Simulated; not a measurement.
# F_C in SiC (F-43m): charge-transition levels and formation energies

Wanted: the transition levels of a substitutional impurity in SiC (F-43m), from a cell of 54 host atoms with 1 C taken out and 1 F put in.

Method: place-levels on r2SCAN runs: charge-transition levels and formation energies with image-charge correction and potential alignment at the atomic sites; PAW set soft_1.

**Measured values to reproduce.**

“Insight into the structural, elastic and electronic properties of a new orthorhombic 6O-SiC polytype” (2020, pmc:7200658) quotes from earlier work for SiC, cubic 3C zincblende (literature value): band gap (indirect gap) 2.4 eV [literature value; measurement temperature and method not stated].

### Step 1. Set-up

The cell holds 54 atoms: 27 Si, 26 C and 1 F. Its edges and angles: a = 9.242 Å, b = 9.242 Å, c = 9.242 Å, α = 60.0°, β = 60.0°, γ = 60.0°. It derives from SiC (space group F-43m). Nearest the centre at fractional (0.417, 0.417, 0.417): F28 at 0.00 Å, Si29 at 1.89 Å, Si33 at 1.89 Å, Si45 at 1.89 Å, Si27 at 1.89 Å, C46 at 3.08 Å, C34 at 3.08 Å, C16 at 3.08 Å.

Coordinates:

```xyz
54
Lattice="0.0000 6.5349 6.5349 6.5349 0.0000 6.5349 6.5349 6.5349 0.0000" Properties=species:S:1:pos:R:3 pbc="T T T"
Si    0.0000    0.0000    0.0000
C     1.0891    1.0891    1.0891
Si    2.1783    2.1783    0.0000
C     3.2674    3.2674    1.0891
Si    4.3566    4.3566    0.0000
C     5.4457    5.4457    1.0891
Si    2.1783    0.0000    2.1783
C     3.2674    1.0891    3.2674
Si    4.3566    2.1783    2.1783
C     5.4457    3.2674    3.2674
Si    6.5349    4.3566    2.1783
C     7.6240    5.4457    3.2674
Si    4.3566    0.0000    4.3566
C     5.4457    1.0891    5.4457
Si    6.5349    2.1783    4.3566
C     7.6240    3.2674    5.4457
Si    8.7132    4.3566    4.3566
C     9.8023    5.4457    5.4457
Si    0.0000    2.1783    2.1783
C     1.0891    3.2674    3.2674
Si    2.1783    4.3566    2.1783
C     3.2674    5.4457    3.2674
Si    4.3566    6.5349    2.1783
C     5.4457    7.6240    3.2674
Si    2.1783    2.1783    4.3566
C     3.2674    3.2674    5.4457
Si    4.3566    4.3566    4.3566
F     5.4457    5.4457    5.4457
Si    6.5349    6.5349    4.3566
C     7.6240    7.6240    5.4457
Si    4.3566    2.1783    6.5349
C     5.4457    3.2674    7.6240
Si    6.5349    4.3566    6.5349
C     7.6240    5.4457    7.6240
Si    8.7132    6.5349    6.5349
C     9.8023    7.6240    7.6240
Si    0.0000    4.3566    4.3566
C     1.0891    5.4457    5.4457
Si    2.1783    6.5349    4.3566
C     3.2674    7.6240    5.4457
Si    4.3566    8.7132    4.3566
C     5.4457    9.8023    5.4457
Si    2.1783    4.3566    6.5349
C     3.2674    5.4457    7.6240
Si    4.3566    6.5349    6.5349
C     5.4457    7.6240    7.6240
Si    6.5349    8.7132    6.5349
C     7.6240    9.8023    7.6240
Si    4.3566    4.3566    8.7132
C     5.4457    5.4457    9.8023
Si    6.5349    6.5349    8.7132
C     7.6240    7.6240    9.8023
Si    8.7132    8.7132    8.7132
C     9.8023    9.8023    9.8023
```

Screening for the image-charge correction: ε∞ = 7.06, ε0 = 10.43, computed on the host (DFPT, PBEsol, on the r2SCAN cell), and a cell off the functional's own equilibrium shifts the ionic part.

The cell's shortest repeat is 9.2 Å.

### Step 2. Charge states

Levels follow from differences of total energies between charge states, each relaxed by itself.

Random displacements of about 0.05 Å break the site symmetry at the start, so that the relaxation can reach a distorted minimum if there is one. Forces are taken on a 2×2×2 shifted mesh. The cell holds 1 electron more than the neutral one, with a uniform background that keeps it neutral on the whole.

The sampling was tested on the host first: at the k-points planned (1x1x1 shifted 0.25 0.25 0.25) its energy lies 0.119 eV an atom from the dense-mesh value, so the final energies take a denser sampling.

One state's input; the others differ in charge, spin, start and seed, and in occupations where the table says so.

File qm1.relax/input.yaml:

```yaml
crystal:
  lattice:
    - [0.0, 2.17829624, 2.17829624]
    - [2.17829624, 0.0, 2.17829624]
    - [2.17829624, 2.17829624, 0.0]
  atoms:
    - { symbol: Si, position: [0.0, 0.0, 0.0] }
    - { symbol: C, position: [0.25, 0.25, 0.25] }
  supercell: [3, 3, 3]
  defects: [{ substitution: { at: 27, symbol: F } }]
total_charge: -1
basis:
  ecutwfc: 500
  xc_grid: 2
hamiltonian:
  xc: r2scan
  pseudopotentials: { kind: paw, paw: { folder: soft_1 } }
kpoints:
  mp_grid: { grid: [2, 2, 2], shift: [0.5, 0.5, 0.5] }
scf:
  occupations: { method: fixed }
  max_iter: 60
output:
  forces: true
  charged_corrections: { epsilon: 7.06, static_epsilon: 10.43 }
relax:
  f_tol: 0.02
  max_steps: 80
  random_displacement: { amplitude: 0.05, seed: 5861 }
checkpoint:
  write: "../qm1.relax.run"
  compress: false
  write_wavefunctions: true
  write_every: 100000
```

Started as:

```console
$ dft run input.yaml --threads 4 --pin off --max-ram 7536MiB --backend cpu --events-out ev --progress --plain --runs-dir out
```

The run of this state that the levels use, under r2SCAN:

File qm1.point/input.yaml:

```yaml
crystal:
  checkpoint: "../qm1.relax.run"
  host: checkpoint
total_charge: -1
basis:
  ecutwfc: 500
  xc_grid: 2
hamiltonian:
  xc: r2scan
  pseudopotentials: { kind: paw, paw: { folder: soft_1 } }
kpoints:
  mp_grid: { grid: [2, 2, 2], shift: [0.5, 0.5, 0.5] }
scf:
  occupations: { method: fixed }
  max_iter: 60
output:
  forces: true
  eigenvalues: true
  charged_corrections:
    epsilon: 7.06
    static_epsilon: 10.43
    defect_position: [0.416667, 0.416667, 0.416667]
  eigenstates: { localisation: true }
  populations: true
  band_densities: [{ bands: [v1, v1] }, { bands: [c1, c1] }]
  write_density: true
  write_potential: true
  volumetric_format: npy
checkpoint:
  read: "../qm1.relax.run"
  write: "../qm1.point.run"
  compress: false
  write_wavefunctions: false
  write_every: 100000
```

Relaxations under r2SCAN at a 2×2×2 shifted mesh; times on 4 threads of Intel Xeon Platinum 8259CL at 2.50GHz (Skylake/Cascade Lake), shared host:

| charge | moment (μB) | occupations | outcome | steps | largest displacement against the far atoms (Å) | time |
| --- | --- | --- | --- | --- | --- | --- |
| −1 | 0 | fixed | converged | 14 | 0.86 | 6.4 min |
| 0 | 1 | fixed | converged | 16 | 0.84 | 18 min |
| +1 | 0 | fixed | converged | 15 | 0.80 | 7.1 min |
| +2 | 1 | fixed | converged | 16 | 0.31 | 17 min |
| −1 | 2 | fixed | converged | 17 | 0.50 | 17 min |

Single points under r2SCAN at a 2×2×2 shifted mesh; times on 4 threads of Intel Xeon Platinum 8259CL at 2.50GHz (Skylake/Cascade Lake), shared host:

```
charge  moment (μB)  occupations    outcome  time
    −1            0        fixed  converged  24 s
     0            1        fixed  converged  54 s
    +1            0        fixed  converged  23 s
    +2            1        fixed  converged  50 s
    −1            2        fixed  converged  50 s
```

Distances (Å) from F28 to the nearest atoms after relaxation with r2SCAN:

```csv
charge,moment (μB),1.,2.,3.,4.,5.,6.
−1,0,Si 1.81,Si 1.81,Si 2.53,Si 2.54,C 2.60,C 2.60
−1,2,Si 1.69,Si 2.51,Si 2.52,Si 2.52,C 2.80,C 2.80
0,1,Si 1.79,Si 1.79,Si 2.54,Si 2.54,C 2.60,C 2.60
+1,0,Si 1.78,Si 1.78,Si 2.54,Si 2.54,C 2.62,C 2.62
+2,1,Si 1.81,Si 2.29,Si 2.31,Si 2.31,C 2.86,C 2.86
```

### Step 3. Placing the levels, r2SCAN

A charged cell interacts with its images and the background, and its potential has another zero than the host's. place-levels removes the first by a point-charge model, screened by the static dielectric constant since the ions have relaxed around the charge, and the second by comparing potentials at atoms far from the defect.

The host is a run of the defect-free crystal in the same cutoffs, grids and k-points, so that basis and sampling errors cancel in part in the differences. The host is run in a cell of 2 atoms on a matching mesh. Its band edges are searched through the zone by a band path, so the gap is smaller than, or equal to, that on the mesh. Chemical potentials are energies per atom of C (diamond) and F (F2 molecule), run with the same functional and cutoff. Carbon is taken as diamond, which semilocal functionals can put about 0.1 eV an atom over graphite.

File levels.point.yaml:

```yaml
host:
  run: host.point.run
states: [qm1.point.run, q0_M1.point.run, qp1.point.run, qp2_M1.point.run, qm1_M2.point.run]
geometry_from:
  qm1.point.run: qm1.relax.run
  q0_M1.point.run: q0_M1.relax.run
  qp1.point.run: qp1.relax.run
  qp2_M1.point.run: qp2_M1.relax.run
  qm1_M2.point.run: qm1_M2.relax.run
  host.point.run: host.relax.run
chemical_potentials:
  C:
    energy: -251.553391
    dataset: "<sha256 of the dataset>"
  F:
    energy: -806.862156
    dataset: "<sha256 of the dataset>"
epsilon: 7.06
static_epsilon: 10.43
vertical:
  - { from: qm1.point.run, to: qm1.point_neutral.run }
  - { from: qp1.point.run, to: qp1.point_neutral.run }
  - { from: qp2_M1.point.run, to: qp2_M1.point_neutral.run }
  - { from: qm1_M2.point.run, to: qm1_M2.point_neutral.run }
```

Started as:

```console
$ dft place-levels levels.point.yaml -- --threads 4 --pin off --max-ram 7536MiB
```

Numbers of over 12 decimals in the logs are rounded to 6 here.

What it wrote:

```text
[... repeated set-up lines and file paths are left out, and long positions are rounded to six places ...]
(+2/+1) 0.979 eV above the valence edge, 0.732 eV under the conduction edge
(+1/0) 1.770 eV above the valence edge (+2.083 eV without the band-filling correction), in the conduction band
(0/-1) 1.783 eV above the valence edge (+2.460 eV without the band-filling correction), in the conduction band
formation energy of charge +2: -0.909 eV with the Fermi level at the valence edge
formation energy of charge +1: +0.070 eV with the Fermi level at the valence edge
formation energy of charge 0: +1.840 eV with the Fermi level at the valence edge
formation energy of charge -1: +3.623 eV with the Fermi level at the valence edge
vertical -1 to 0: no energy, since no alignment is typed
  the change from vertical[0].from (qm1.point.run) to vertical[0].to (qm1.point_neutral.run): by its potential at epsilon 7.06 it stands at 0.278 0.277 0.353, with an rms radius of about 4.8 Å (3.0 3.0 2.4 Å across the planes of the cell's vectors); [...]
vertical +1 to 0: no energy, since no alignment is typed
  the change from vertical[1].from (qp1.point.run) to vertical[1].to (qp1.point_neutral.run): by its potential at epsilon 7.06 it stands at 0.353 0.352 0.281, with an rms radius of about 4.3 Å (2.3 2.3 2.7 Å across the planes of the cell's vectors); [...]
vertical +2 to 0: no energy, since no alignment is typed
  the change from vertical[2].from (qp2_M1.point.run) to vertical[2].to (qp2_M1.point_neutral.run): by its potential at epsilon 7.06 it stands at 0.362 0.363 0.339, with an rms radius of about 3.3 Å (2.0 2.0 1.7 Å across the planes of the cell's vectors); [...]
vertical -1 to 0: no energy, since no alignment is typed
[...]
of states[3] (qp2_M1.point.run): it parts from the run at its places by a charge that spreads by about 2 Å along one vector (1.3 Å or more is wide), by its potential at epsilon 7.06, taken for that of held ions (one typed too small widens it), where the [...]
  of states[2] (qp1.point.run): it parts from the run at its places by a charge that spreads by about 2.7 Å along one vector (1.3 Å or more is wide), by its potential at epsilon 7.06, taken for that of held ions (one typed too small widens it), where the cell [...]
  of states[1] (q0_M1.point.run): a band-filling correction moves a carrier to the host's band edge, which changes its energy by -0.313 eV; [...]
  of states[0] (qm1.point.run): it parts from the run at its places by a charge that spreads by about 3 Å along one vector (1.3 Å or more is wide), by its potential at epsilon 7.06, taken for that of held ions (one typed too small widens it), where the cell [...]
  of states[4] (qm1_M2.point.run): it parts from the run at its places by a charge that spreads by about 2.5 Å along one vector (1.3 Å or more is wide), by its potential at epsilon 7.06, taken for that of held ions (one typed too small widens it), where the [...]
  of vertical[0].from (qm1.point.run): it parts from the run at its places by a charge that spreads by about 3 Å along one vector (1.3 Å or more is wide), by its potential at epsilon 7.06, taken for that of held ions (one typed too small widens it), where the [...]
  of vertical[0].to (qm1.point_neutral.run): stability_check_not_made
  of vertical[1].from (qp1.point.run): it parts from the run at its places by a charge that spreads by about 2.7 Å along one vector (1.3 Å or more is wide), by its potential at epsilon 7.06, taken for that of held ions (one typed too small widens it), where [...]
  of vertical[1].to (qp1.point_neutral.run): stability_check_not_made
  of vertical[2].from (qp2_M1.point.run): stability_check_not_made; [...]
  of vertical[2].to (qp2_M1.point_neutral.run): stability_check_not_made
  of vertical[3].from (qm1_M2.point.run): stability_check_not_made; [...]
  of vertical[3].to (qm1_M2.point_neutral.run): stability_check_not_made
```

It took 0.87 s on 4 threads of Intel Xeon Platinum 8259CL at 2.50GHz (Skylake/Cascade Lake), shared host.

Levels between the charges placed, in eV above the valence top:

|  | gap (eV) | (+2/+1) | (+1/0) | (0/−1) |
| --- | --- | --- | --- | --- |
| r2SCAN | 1.71 | 0.98 | 1.77 | 1.78 |

Corrections by state:

```
charge  moment (μB)  image terms and alignment (eV)  band filling (eV)  ε used  over the lowest of its charge, as the program ranks them, band filling apart (eV)
    +2          1.0                           0.788                  -   10.43                                                                              0.000
    +1          0.0                           0.204                  -   10.43                                                                              0.000
     0          1.0                           0.000             -0.313       -                                                                              0.000
    −1          0.0                           0.160             -0.990   10.43                                                                              0.000
    −1          2.0                           0.177                  -   10.43                                                                              0.452
```

The charged structures listed were also run neutral, and place-levels reads from each pair, by the potential or the spins, how wide the charge is by which they differ; that can be the carrier of either run.

```csv
charge,rms radius (Å),spread where it is widest against the cell (Å),wide from (Å),reading
+2,3.3,1.99,1.31,wide
+1,4.3,2.69,1.31,wide
−1,4.8,2.96,1.31,wide
```

The neutral runs of these pairs need not share the spin of the lowest neutral state, and very wide values only mean spread over the cell.

From the program's caveats on the states, each cut to its opening words:

- charge +2 (1 μB): it parts from the run at its places by a charge that spreads by about 2 Å along one vector (1.3 Å or more is wide), by its potential at epsilon 7.06, taken for [...]
- charge +2 (1 μB): its alignment with the host at atomic sites is doubtful: the mean over the far sites moves by -0.2623 eV from their farther parts to their nearer, more than [...]
- charge +2 (1 μB), 0 (1 μB), −1 (2 μB): flagged: stability check not made
- charge +1: it parts from the run at its places by a charge that spreads by about 2.7 Å along one vector (1.3 Å or more is wide), by its potential at epsilon 7.06, taken [...]
- charge +1: its alignment with the host at atomic sites is doubtful: the mean over the far sites moves by -0.0919 eV from their farther parts to their nearer, more than [...]
- charge 0 (1 μB): a band-filling correction moves a carrier to the host's band edge, which changes its energy by -0.313 eV
- charge 0 (1 μB): its alignment with the host at atomic sites is doubtful: the mean over the far sites moves by -0.0817 eV from their farther parts to their nearer, more than [...]
- charge −1: it parts from the run at its places by a charge that spreads by about 3 Å along one vector (1.3 Å or more is wide), by its potential at epsilon 7.06, taken for [...]
- charge −1: a band-filling correction moves a carrier to the host's band edge, which changes its energy by -0.990 eV
- charge −1: its alignment with the host at atomic sites is doubtful: the mean over the far sites moves by -0.0782 eV from their farther parts to their nearer, more than [...]
- charge −1 (2 μB): it parts from the run at its places by a charge that spreads by about 2.5 Å along one vector (1.3 Å or more is wide), by its potential at epsilon 7.06, taken [...]

The host's formation energy from the elements is -0.356 eV per atom; it sets how far the chemical potentials can move.

Limit set by the element alone; other compounds of these elements are not counted. Chemical potentials from the elements' reference states: C 0.00 eV, Si -0.71 eV, F 0.00 eV. Formation energy by charge state (C-rich; gap 1.71 eV):

```csv
charge,at valence top (eV),at conduction bottom (eV),correction included (eV)
+2,-0.91,2.51,0.79
+1,0.07,1.78,0.20
0,1.84,1.84,-0.31
−1,3.62,1.91,-0.83
```

| Fermi level (eV) | lowest formation energy (eV) |
| --- | --- |
| 0.00 | -0.91 |
| 0.16 | -0.60 |
| 0.31 | -0.29 |
| 0.47 | 0.02 |
| 0.62 | 0.33 |
| 0.78 | 0.64 |
| 0.93 | 0.96 |
| 1.09 | 1.16 |
| 1.24 | 1.31 |
| 1.40 | 1.47 |
| 1.55 | 1.62 |
| 1.71 | 1.78 |

Limit set by the element alone; other compounds of these elements are not counted. Chemical potentials from the elements' reference states: Si 0.00 eV, C -0.71 eV, F 0.00 eV. Formation energy by charge state (Si-rich; gap 1.71 eV):

```csv
charge,at valence top (eV),at conduction bottom (eV),correction included (eV)
+2,-1.62,1.80,0.79
+1,-0.64,1.07,0.20
0,1.13,1.13,-0.31
−1,2.91,1.20,-0.83
```

```
Fermi level (eV)  lowest formation energy (eV)
            0.00                         -1.62
            0.16                         -1.31
            0.31                         -1.00
            0.47                         -0.69
            0.62                         -0.38
            0.78                         -0.07
            0.93                          0.25
            1.09                          0.45
            1.24                          0.60
            1.40                          0.76
            1.55                          0.91
            1.71                          1.07
```

### Step 4. What came out

```json
{
  "gap of the host": "1.71 eV (r2SCAN)",
  "level (plus 2/plus 1)": "0.98 eV above the valence top",
  "level (plus 1/0)": "1.77 eV above the valence top, past the conduction bottom (2.08 eV above the valence top without the band-filling term)",
  "level (0/minus 1)": "1.78 eV above the valence top, past the conduction bottom (2.46 eV above the valence top without the band-filling term)",
  "lowest of the charges placed, just above the valence top (0.02 eV)": "+2",
  "lowest of the charges placed, just below the conduction bottom (0.02 eV)": "+1",
  "lowest formation energy at mid-gap of the charges run, C-rich": "0.80 eV",
  "lowest formation energy at mid-gap of the charges run, Si-rich": "0.09 eV"
}
```

What this shows: Of the charges placed (−1, 0, +1 and +2), the lowest changes at 0.98 eV (+2/+1) above the valence top, in a gap of 1.71 eV. Charges above +2 were not placed, so these runs say nothing of levels that involve them. States placed: +2 at 1 μB; +1 at 0 μB; 0 at 1 μB; −1 at 0 μB and 2 μB. Other spin states or structures, where not listed, weren't placed. The program finds carriers beyond a band edge of the host and adds a band-filling term at charge −1 (-0.99 eV) and 0 (-0.31 eV); steps to such a charge show no bound level, and a defect level inside a band would be read the same way. At charge −1 and 0 the atom put in ends up to 0.8 Å from its starting place, so the name tells the start alone and the levels can join different sites. F is taken at its element; compounds, which aren't counted here, bound the chemical potentials and would shift these formation energies. The program doubts the alignment of potentials for at least one state, a sign that the cell is small. Limits: r2SCAN makes the gap too small and tends to spread out bound carriers; where a gas molecule sets a chemical potential or the host's formation energy, its binding is uncorrected.

Calculation against experiment:

| quantity | measured | r2SCAN |
| --- | --- | --- |
| band gap (least gap of the host) (eV) | 2.4 | 1.71 (-0.69 eV) |

Measured values from pmc:7200658 (2020).

**Verdict.** The band gap is off by -0.69 eV: a clear miss. Local and semilocal functionals usually give gaps below the measured ones. Zero-point and thermal motion shift the measured gap.

[Logs are printed without paths, hosts, clocks, repeated set-up lines and the standing remarks that a program may print on its own settings, such as how far it seeks lower states.]

[Hosts, paths, dates, database ids (printed as entryN), source tags and the programs' standing remarks are cut or masked in the printed files.]

[Where a table of states has a column of steps, it counts the stored structures, which are thinned; the runs took as many ionic steps or more.]

[A defect's name tells the site on which it was built; relaxed atoms can leave that site.]

[For some hosts the program warned that the k-mesh of the response run may be too coarse for force constants and the static dielectric constant; such warnings are not shown here.]
